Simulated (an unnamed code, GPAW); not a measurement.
## Li3SCl (model structure): convergence and level of theory in optics

How far do the settings move the optical read-outs of Li3SCl (model structure)? The cell was made here by substitution or stacking, whether or not such a phase is known. It was built so: All Br replaced by Cl and O replaced by S in the Pm-3m structure of Li3BrO. The cell is first relaxed with the unnamed code.

Program: GPAW 26.7.0. Level of theory: DFT, PBE, plane-wave PAW (GPAW data sets), scalar-relativistic, RPA, optical limit. Results are calculated unless marked as measured.

### 1. Set-up

It takes space group Pm-3m (No. 221, cubic). The conventional cell has a = 4.190 Å, b = 4.190 Å, c = 4.190 Å, α = 90.00°, β = 90.00°, γ = 90.00°. Cl has 12 Li at 2.96 Å nearest. S has 6 Li at 2.10 Å nearest. Nearest to Li lie 2 S at 2.10 Å and 4 Cl at 2.96 Å and 8 Li at 2.96 Å. All Br replaced by Cl and O replaced by S in the Pm-3m structure of Li3BrO. Farther neighbours and most contacts between anions are not listed.

### 2. Relaxation

The structure was built or cut out here, so it is relaxed before any spectrum is computed.

This step: DFT, PBE, plane-wave PAW, default files, scalar-relativistic, relaxation (unnamed code).

input.yaml reads:

```yaml
crystal:
  lattice:
    - [4.19048842, 0.0, 0.0]
    - [0.0, 4.19048842, 0.0]
    - [0.0, 0.0, 4.19048842]
  atoms:
    - { symbol: Cl, position: [0.5, 0.5, 0.5] }
    - { symbol: S, position: [0.0, 0.0, 0.0] }
    - { symbol: Li, position: [0.0, 0.0, 0.5] }
    - { symbol: Li, position: [0.0, 0.5, 0.0] }
    - { symbol: Li, position: [0.5, 0.0, 0.0] }
kpoints:
  mp_grid: { grid: [5, 5, 5] }
scf:
  occupations: { method: fermi_dirac, width: 0.05 }
hamiltonian:
  xc: pbe
output:
  forces: true
  stress: true
relax:
  f_tol: 0.02
  max_steps: 50
  cell: {}
```

Launch:

```
> dft run input.yaml --threads 1 --pin off --max-ram 4096MiB --backend cpu --events-out ev --progress --plain --runs-dir out
```

Numbers of over 12 decimals in the logs are rounded to 6 here.

The log of the run:

```text
Engine: dft, aarch64-unknown-linux-gnu
Pseudopotentials: kind: paw
Pseudopotential: Cl, paw, valence charge 7, recommended cutoff 420 eV (normal), Cl.paw
Pseudopotential: S, paw, valence charge 6, recommended cutoff 420 eV (normal), S.paw
Pseudopotential: Li, paw, valence charge 3, recommended cutoff 420 eV (normal), Li.paw
Functional definition: PBE
  parameter kappa = 0.804
[...]
F+E_penalty+E_count = -2602.49232380 eV   max|allowed force component| = 4.884e-30 eV/Å   (the final SCF, on the basis selected at the relaxed cell)
  cell:  # Å, volume = 96.7965 Å³
    - [4.591485, 0, 0]
    - [0, 4.591485, 0]
    - [0, 0, 4.591485]
  atoms:
    - { symbol: Cl, position: [0.500000, 0.500000, 0.500000] }
    - { symbol: S, position: [0, 0, 0] }
    - { symbol: Li, position: [0, 0, 0.500000] }
    - { symbol: Li, position: [0, 0.500000, 0] }
    - { symbol: Li, position: [0.500000, 0, 0] }
[key lines of the parts left out:]
SCF converged after 5 iterations
Free energy (F): -2602.492324 eV
Fermi energy:    2.906118 eV
P = ⅓ Tr σ = 0.0021 GPa (0.021 kbar)
```

The job ended after 6.2 s (1 thread of Arm Neoverse V2, shared host; peak memory 0.32 GiB).

Relaxation path:

| step | energy less that of the first step (eV) | largest force component (eV/Å) | pressure (GPa) | volume (Å³) |
| --- | --- | --- | --- | --- |
| 1 | 0.0000 | 0.0000 | 13.50 | 73.59 |
| 2 | -0.5583 | 0.0000 | 5.85 | 83.17 |
| 3 | -0.7571 | 0.0000 | 1.45 | 92.34 |
| 4 | -0.7750 | 0.0000 | 0.25 | 95.80 |
| 5 | -0.7756 | 0.0000 | 0.00 | 96.61 |
| 6* | -0.7782 | 0.0000 | 0.06 | 96.61 |
| 7 | -0.7782 | 0.0000 | 0.00 | 96.80 |
| 8* | -0.7782 | 0.0000 | 0.00 | 96.80 |

Relaxation steps marked * repeat the geometry before them on a plane-wave basis chosen anew for their cell, so energy and pressure can jump there.

The run keeps the 48 symmetry operations that it works with, so distortions that break them were not tested.

| conventional cell, symmetrised | before | after | change |
| --- | --- | --- | --- |
| a (Å) | 4.190 | 4.591 | +9.6 % |
| b (Å) | 4.190 | 4.591 | +9.6 % |
| c (Å) | 4.190 | 4.591 | +9.6 % |
| volume (Å³/atom) | 14.72 | 19.36 | +31.5 % |

Final coordinates:

```
Cl S Li
1.0
     4.59149    0.00000    0.00000
     0.00000    4.59149    0.00000
     0.00000    0.00000    4.59149
Cl S Li
1 1 3
Direct
  0.50000 0.50000 0.50000
  0.00000 0.00000 0.00000
  0.00000 0.00000 0.50000
  0.00000 0.50000 0.00000
  0.50000 0.00000 0.00000
```

The relaxation ends with a pressure of 0.00 GPa.

### 3. Ground state

The self-consistent density comes first; it also tells whether there is a gap, which decides the occupations and the need for a Drude term.

This step: DFT, PBE, plane-wave PAW (GPAW data sets), scalar-relativistic, ground state (GPAW 26.7.0).

gs.py reads:

```python
from ase import Atoms
from ase.dft.bandgap import bandgap
from gpaw import GPAW, PW, FermiDirac

atoms = Atoms(['Cl', 'S', 'Li', 'Li', 'Li'],
              cell=[[4.591485194600, 0.000000000000, 0.000000000000],
                    [0.000000000000, 4.591485194600, 0.000000000000],
                    [0.000000000000, 0.000000000000, 4.591485194600]],
              scaled_positions=[[0.500000000000, 0.500000000000, 0.500000000000],
                                [1.000000000000, 0.000000000000, 0.000000000000],
                                [0.000000000000, 0.000000000000, 0.500000000000],
                                [0.000000000000, 0.500000000000, 1.000000000000],
                                [0.500000000000, 0.000000000000, 1.000000000000]],
              pbc=[True, True, True])
atoms.calc = GPAW(mode=PW(500), xc='PBE', kpts={'size': (5, 5, 5), 'gamma': True},
                  occupations=FermiDirac(0.05), maxiter=150, txt='gs.txt')
print('energy (eV)', atoms.get_potential_energy())
print('Fermi level (eV)', atoms.calc.get_fermi_level())
print('valence electrons', atoms.calc.get_number_of_electrons())
print('gap (eV)', bandgap(atoms.calc, output=None)[0])
print('direct gap (eV)', bandgap(atoms.calc, direct=True, output=None)[0])
atoms.calc.write('gs.gpw')
```

Launch:

```
> OMP_NUM_THREADS=1 python gs.py
```

The log of the run:

```text
__  _  _
 | _ |_)|_||  |
 |__||  | ||/\| - 26.7.0

Versions:
  Python: 3.12.14
  ASE:    3.29.0
  Numpy:  2.5.5
  Scipy:  1.18.1
  Libxc:  7.0.0

Input parameters:
  mode=PW(ecut=500.0),
  kpts=MonkhorstPack(size=(5, 5, 5), gamma=True),
  maxiter=150,
  occupations=Occupations(name='fermi-dirac', width=0.05, fixmagmom=False),
  xc=XC(name='PBE')

Diagonalizing LCAO Hamiltonian
Converting LCAO to pw mode
[...]
|         12 |        10.312 |     0.000 |
|         13 |        10.312 |     0.000 |

Gap: 4.152 eV
Transition (v -> c):
  (s=0, k=7, n=7, [0.40, 0.40, 0.00]) -> (s=0, k=0, n=8, [0.00, 0.00, 0.00])
Direct/indirect transitions are different
Direct gap: 4.454 eV
Transition at: (s=0, k=0, n=7, [0.00, 0.00, 0.00])

--- standard output ---
energy (eV) -18.431205
Fermi level (eV) 1.640771
valence electrons 16.0
gap (eV) 4.151747
direct gap (eV) 4.454471
[key lines of the parts left out:]
Converged in 9 steps
Free energy:     -18.431205
dipole moment: (-19.962905, -19.962905, -19.962905)  # |e|*Ang
```

This step gave:

```
energy                 : -18.43 eV
Fermi energy           : 1.641 eV
gap on the k-mesh      : 4.152 eV
direct gap on the mesh : 4.454 eV
electrons              : 16
```

There is a gap, 4.15 eV on this mesh (points off the mesh can give less), so no carriers' term is needed.

### 4. Bands for the response

The response needs many more empty bands than the density does.

This step: DFT, PBE, plane-wave PAW (GPAW data sets), scalar-relativistic, bands at fixed density (GPAW 26.7.0).

nscf.py reads:

```python
from ase.dft.bandgap import bandgap
from gpaw import GPAW, FermiDirac

calc = GPAW('gs.gpw').fixed_density(kpts={'size': (7, 7, 7), 'gamma': True}, nbands=47, convergence={'bands': 41},
                                    occupations=FermiDirac(0.001), txt='nscf.txt')
print('gap (eV)', bandgap(calc, output=None)[0])
print('direct gap (eV)', bandgap(calc, direct=True, output=None)[0])
print('top band over the Fermi level (eV)', min(calc.get_eigenvalues(kpt=k)[40] for k in range(len(calc.get_ibz_k_points()))) - calc.get_fermi_level())
calc.write('full.gpw', mode='all')
```

Launch:

```
> OMP_NUM_THREADS=1 python nscf.py
```

The log of the run:

```text
Diagonalizing LCAO Hamiltonian
Converting LCAO to pw mode
convergence criteria:
- Maximum integral of absolute [eigenst]ate change: 4e-08 eV^2 / valence electron
maximum number of iterations: 150

SCF iterations
|iter     |      energy | eigst |  dens |
|iter:   1||             | +3.56 |       |
|iter:   2||             | +2.27 |       |
|iter:   3||             | +1.29 |       |
[...]
|iter:  12||             | -6.41 |       |
|iter:  13||             | -7.07 |       |
|iter:  14||             | -7.68c|       |
SCF steps: 14
  __  _  _
 | _ |_)|_||  |
 |__||  | ||/\| - 26.7.0

Versions:
  Python: 3.12.14
  ASE:    3.29.0
  Numpy:  2.5.5
  Scipy:  1.18.1
  Libxc:  7.0.0

Input parameters:
  mode=PW(ecut=500.0),
  convergence={'bands': 41},
  gpts=array([24, 24, 24]),
  kpts=MonkhorstPack(size=(7, 7, 7), gamma=True),
  maxiter=150,
  nbands=47,
  occupations=Occupations(name='fermi-dirac', width=0.001, fixmagmom=False),
  parallel={},
  xc=XC(name='PBE')

--- standard output ---
gap (eV) 4.133923
direct gap (eV) 4.342654
top band over the Fermi level (eV) 22.895195
```

This step gave:

* gap on the k-mesh: 4.134 eV
* direct gap on the mesh: 4.343 eV

### 5. Dielectric function, RPA

Transitions between filled and empty bands, summed over the zone, give the optical response, so mesh, band count and broadening shape it.

The induced potential is part of this response.

This step: DFT, PBE, plane-wave PAW (GPAW data sets), scalar-relativistic, RPA, optical limit (GPAW 26.7.0).

df.py reads:

```python
from gpaw.response.df import DielectricFunction

df = DielectricFunction('full.gpw', frequencies={'type': 'nonlinear', 'domega0': 0.03, 'omega2': 8},
                        ecut=60,
                        eta=0.15,
                        nbands=41,
                        txt='df.txt')
for direction in ['x']:
    df.get_dielectric_function(xc='RPA', direction=direction, filename=f'df_{direction}.csv')
```

Launch:

```
> OMP_NUM_THREADS=1 python df.py
```

The log of the run:

```text
Using integrator: PointIntegrator
NonLinearFrequencyDescriptor(from 0.000 to 40.239 eV, 436 points)
Nonperiodic BCs:  [False False False]
Using integrator: PointIntegrator
NonLinearFrequencyDescriptor(from 0.000 to 40.239 eV, 436 points)
Nonperiodic BCs:  [False False False]

Calculating chi0 body with:
    Ground state adapter containing:
    Number of spins: 1
    Number of kpoints: 343
    Number of irreducible kpoints: 20
    Number of completely occupied states: 8
    Number of partially occupied states: 8

    Linear response parametrization:
    q_c: [0.0, 0.0, 0.0]
[...]
Calculating chi0 optical extensions with:
    Ground state adapter containing:
    Number of spins: 1
    Number of kpoints: 343
    Number of irreducible kpoints: 20
    Number of completely occupied states: 8
    Number of partially occupied states: 8

    Linear response parametrization:
    Number of frequency points: 436
    Planewave cutoff: 60.0
    Number of bands: 41
    Number of planewaves: 93
    Broadening (eta): 0.15
Integrating chi0 head and wings.

Symmetries of q_c:
    Direct symmetries (Uq -> q): 48
    Indirect symmetries (TUq -> q): 0
In total 48 allowed symmetries.

20 groups of equivalent kpoints. 94.169096% reduction.

Integral kind: spectral function wings
```

This step gave:

```
electronic dielectric constant ε∞, mean over x, y and z (by symmetry where fewer were run) : 2.856
main peak of Im epsilon, first axis                                                        : 5.681 eV
centre of weight of the strongest loss peak in the window                                  : 15.15 eV
```

Values under the direct gap are tails of Lorentzian lines. Table of Im ε, E ∥ x by photon energy; read off at these points:

| photon energy (eV) | Im ε, E ∥ x |
| --- | --- |
| 0.00 | 0 |
| 0.50 | 0.00542 |
| 1.00 | 0.0113 |
| 1.50 | 0.0182 |
| 2.00 | 0.0271 |
| 2.50 | 0.0395 |
| 3.00 | 0.0593 |
| 3.50 | 0.0972 |
| 4.00 | 0.213 |
| 4.50 | 0.775 |
| 5.00 | 1.97 |
| 5.50 | 3.25 |
| 5.66 | 3.96 |
| 6.00 | 3.04 |
| 6.50 | 1.79 |
| 7.00 | 2.64 |
| 7.21 | 2.88 |
| 7.50 | 2.46 |
| 8.00 | 3.63 |
| 8.50 | 3.11 |
| 9.00 | 2.19 |
| 9.50 | 1.66 |
| 10.00 | 1.69 |
| 10.38 | 2.05 |
| 10.50 | 1.89 |
| 11.00 | 1.72 |
| 11.50 | 1.16 |
| 12.00 | 1.26 |
| 12.42 | 1.56 |
| 12.50 | 1.52 |
| 13.00 | 1.10 |
| 13.50 | 1.02 |
| 14.00 | 1.04 |
| 14.50 | 0.771 |
| 15.00 | 0.695 |
| 15.50 | 0.599 |
| 16.00 | 0.425 |
| 16.50 | 0.448 |
| 17.00 | 0.421 |
| 17.50 | 0.443 |
| 18.00 | 0.464 |
| 18.50 | 0.473 |
| 19.00 | 0.554 |
| 19.50 | 0.546 |
| 20.00 | 0.518 |
| 20.50 | 0.423 |
| 21.00 | 0.407 |
| 21.50 | 0.307 |

The most distinct maxima of the Im ε, E ∥ x lie at 5.66, 8.03 and 10.38 eV, the highest at 5.66 eV. 

### 6. ALDA kernel

The adiabatic LDA kernel adds short-range exchange and correlation to the response; in crystals it binds no excitons.

This step: DFT, PBE, plane-wave PAW (GPAW data sets), scalar-relativistic, linear-response TDDFT with the ALDA kernel, optical limit (GPAW 26.7.0).

df.py: that of step 5 with these lines changed.

```diff
@@ -8,2 +8,2 @@
 for direction in ['x']:
-    df.get_dielectric_function(xc='RPA', direction=direction, filename=f'df_{direction}.csv')
+    df.get_dielectric_function(xc='ALDA', direction=direction, filename=f'df_{direction}.csv')
```

Launch:

```
> OMP_NUM_THREADS=1 python df.py
```

The log of the run:

```text
Using integrator: PointIntegrator
NonLinearFrequencyDescriptor(from 0.000 to 40.239 eV, 436 points)
Nonperiodic BCs:  [False False False]
Using integrator: PointIntegrator
NonLinearFrequencyDescriptor(from 0.000 to 40.239 eV, 436 points)
Nonperiodic BCs:  [False False False]

Calculating chi0 body with:
    Ground state adapter containing:
    Number of spins: 1
    Number of kpoints: 343
    Number of irreducible kpoints: 20
    Number of completely occupied states: 8
    Number of partially occupied states: 8

    Linear response parametrization:
    q_c: [0.0, 0.0, 0.0]
[...]
Calculating chi0 optical extensions with:
    Ground state adapter containing:
    Number of spins: 1
    Number of kpoints: 343
    Number of irreducible kpoints: 20
    Number of completely occupied states: 8
    Number of partially occupied states: 8

    Linear response parametrization:
    Number of frequency points: 436
    Planewave cutoff: 60.0
    Number of bands: 41
    Number of planewaves: 93
    Broadening (eta): 0.15
Integrating chi0 head and wings.

Symmetries of q_c:
    Direct symmetries (Uq -> q): 48
    Indirect symmetries (TUq -> q): 0
In total 48 allowed symmetries.

20 groups of equivalent kpoints. 94.169096% reduction.

Integral kind: spectral function wings
```

This step gave:

* electronic dielectric constant ε∞, mean over x, y and z (by symmetry where fewer were run): 3.052
* main peak of Im epsilon, first axis: 5.640 eV
* centre of weight of the strongest loss peak in the window: 15.96 eV

The Im ε has structure finer than the step of the table below, so its rows give means over 0.5 eV, whole bins alone (the curve runs from 0 to 21.9 eV). Peaks (eV: height): base run 5.66: 3.97, 8.03: 3.69, 10.38: 2.05; ALDA kernel 5.66: 4.79, 7.97: 3.82, 10.31: 2.44.

The runs together. The Im ε by photon energy; means over each step:

| photon energy (eV) | base run | ALDA kernel |
| --- | --- | --- |
| 0.5 | 0.00544 | 0.00642 |
| 1.0 | 0.0113 | 0.0134 |
| 1.5 | 0.0183 | 0.0217 |
| 2.0 | 0.0272 | 0.0324 |
| 2.5 | 0.0398 | 0.0478 |
| 3.0 | 0.0599 | 0.0729 |
| 3.5 | 0.0996 | 0.123 |
| 4.0 | 0.242 | 0.308 |
| 4.5 | 0.832 | 1.11 |
| 5.0 | 2.05 | 2.81 |
| 5.5 | 3.38 | 4.28 |
| 6.0 | 2.96 | 3.03 |
| 6.5 | 2.01 | 2.20 |
| 7.0 | 2.74 | 3.16 |
| 7.5 | 2.66 | 3.15 |
| 8.0 | 3.42 | 3.59 |
| 8.5 | 3.05 | 2.87 |
| 9.0 | 2.24 | 2.24 |
| 9.5 | 1.70 | 1.78 |
| 10.0 | 1.70 | 2.00 |
| 10.5 | 1.88 | 2.14 |
| 11.0 | 1.69 | 1.81 |
| 11.5 | 1.19 | 1.18 |
| 12.0 | 1.24 | 1.37 |
| 12.5 | 1.46 | 1.45 |
| 13.0 | 1.15 | 1.12 |
| 13.5 | 1.04 | 0.977 |
| 14.0 | 0.994 | 0.894 |
| 14.5 | 0.759 | 0.671 |
| 15.0 | 0.699 | 0.663 |
| 15.5 | 0.601 | 0.542 |
| 16.0 | 0.434 | 0.417 |
| 16.5 | 0.438 | 0.451 |
| 17.0 | 0.425 | 0.453 |
| 17.5 | 0.438 | 0.482 |
| 18.0 | 0.455 | 0.500 |
| 18.5 | 0.486 | 0.515 |
| 19.0 | 0.556 | 0.576 |
| 19.5 | 0.564 | 0.525 |
| 20.0 | 0.524 | 0.470 |
| 20.5 | 0.433 | 0.414 |
| 21.0 | 0.398 | 0.381 |
| 21.5 | 0.317 | 0.321 |

ε∞ goes from 2.86 to 3.05, the main peak goes from 5.68 to 5.64 eV and the centre of weight of the strongest loss peak goes from 15.1 to 16.0 eV.

### 7. Results

```json
{"electronic dielectric constant ε∞, mean over x, y and z (by symmetry where fewer were run) (RPA)": "2.86", "main peak of Im epsilon, first axis": "5.68 eV", "centre of weight of the strongest loss peak in the window, first axis": "15.1 eV"}
```

**Reading.** ε∞ moves in “ALDA kernel” (+7 %). On the mesh the gap is 4.13 eV and the least direct gap 4.34 eV, so on this mesh the band edges lie at different points. In the base spectrum excitons and phonon-assisted transitions are missing; PBE gaps are as a rule too small, which pulls the onset down and ε∞ up. The sum runs over mesh points, so small or evenly spaced maxima can still be ripples of the mesh. The cell grew by 32 % in the relaxation, which can come from the guessed start or, where layers or molecules are weakly bound, from the missing dispersion term; a larger cell lowers ε.

[Machine, clock and banner lines and Python warnings are left out of the logs.]

[Logs are printed without paths, hosts, clocks, repeated set-up lines and the standing remarks that a program may print on its own settings, such as how far it seeks lower states.]

[Hosts, paths, dates, database ids (printed as entryN), source tags and the programs' standing remarks are cut or masked in the printed files.]
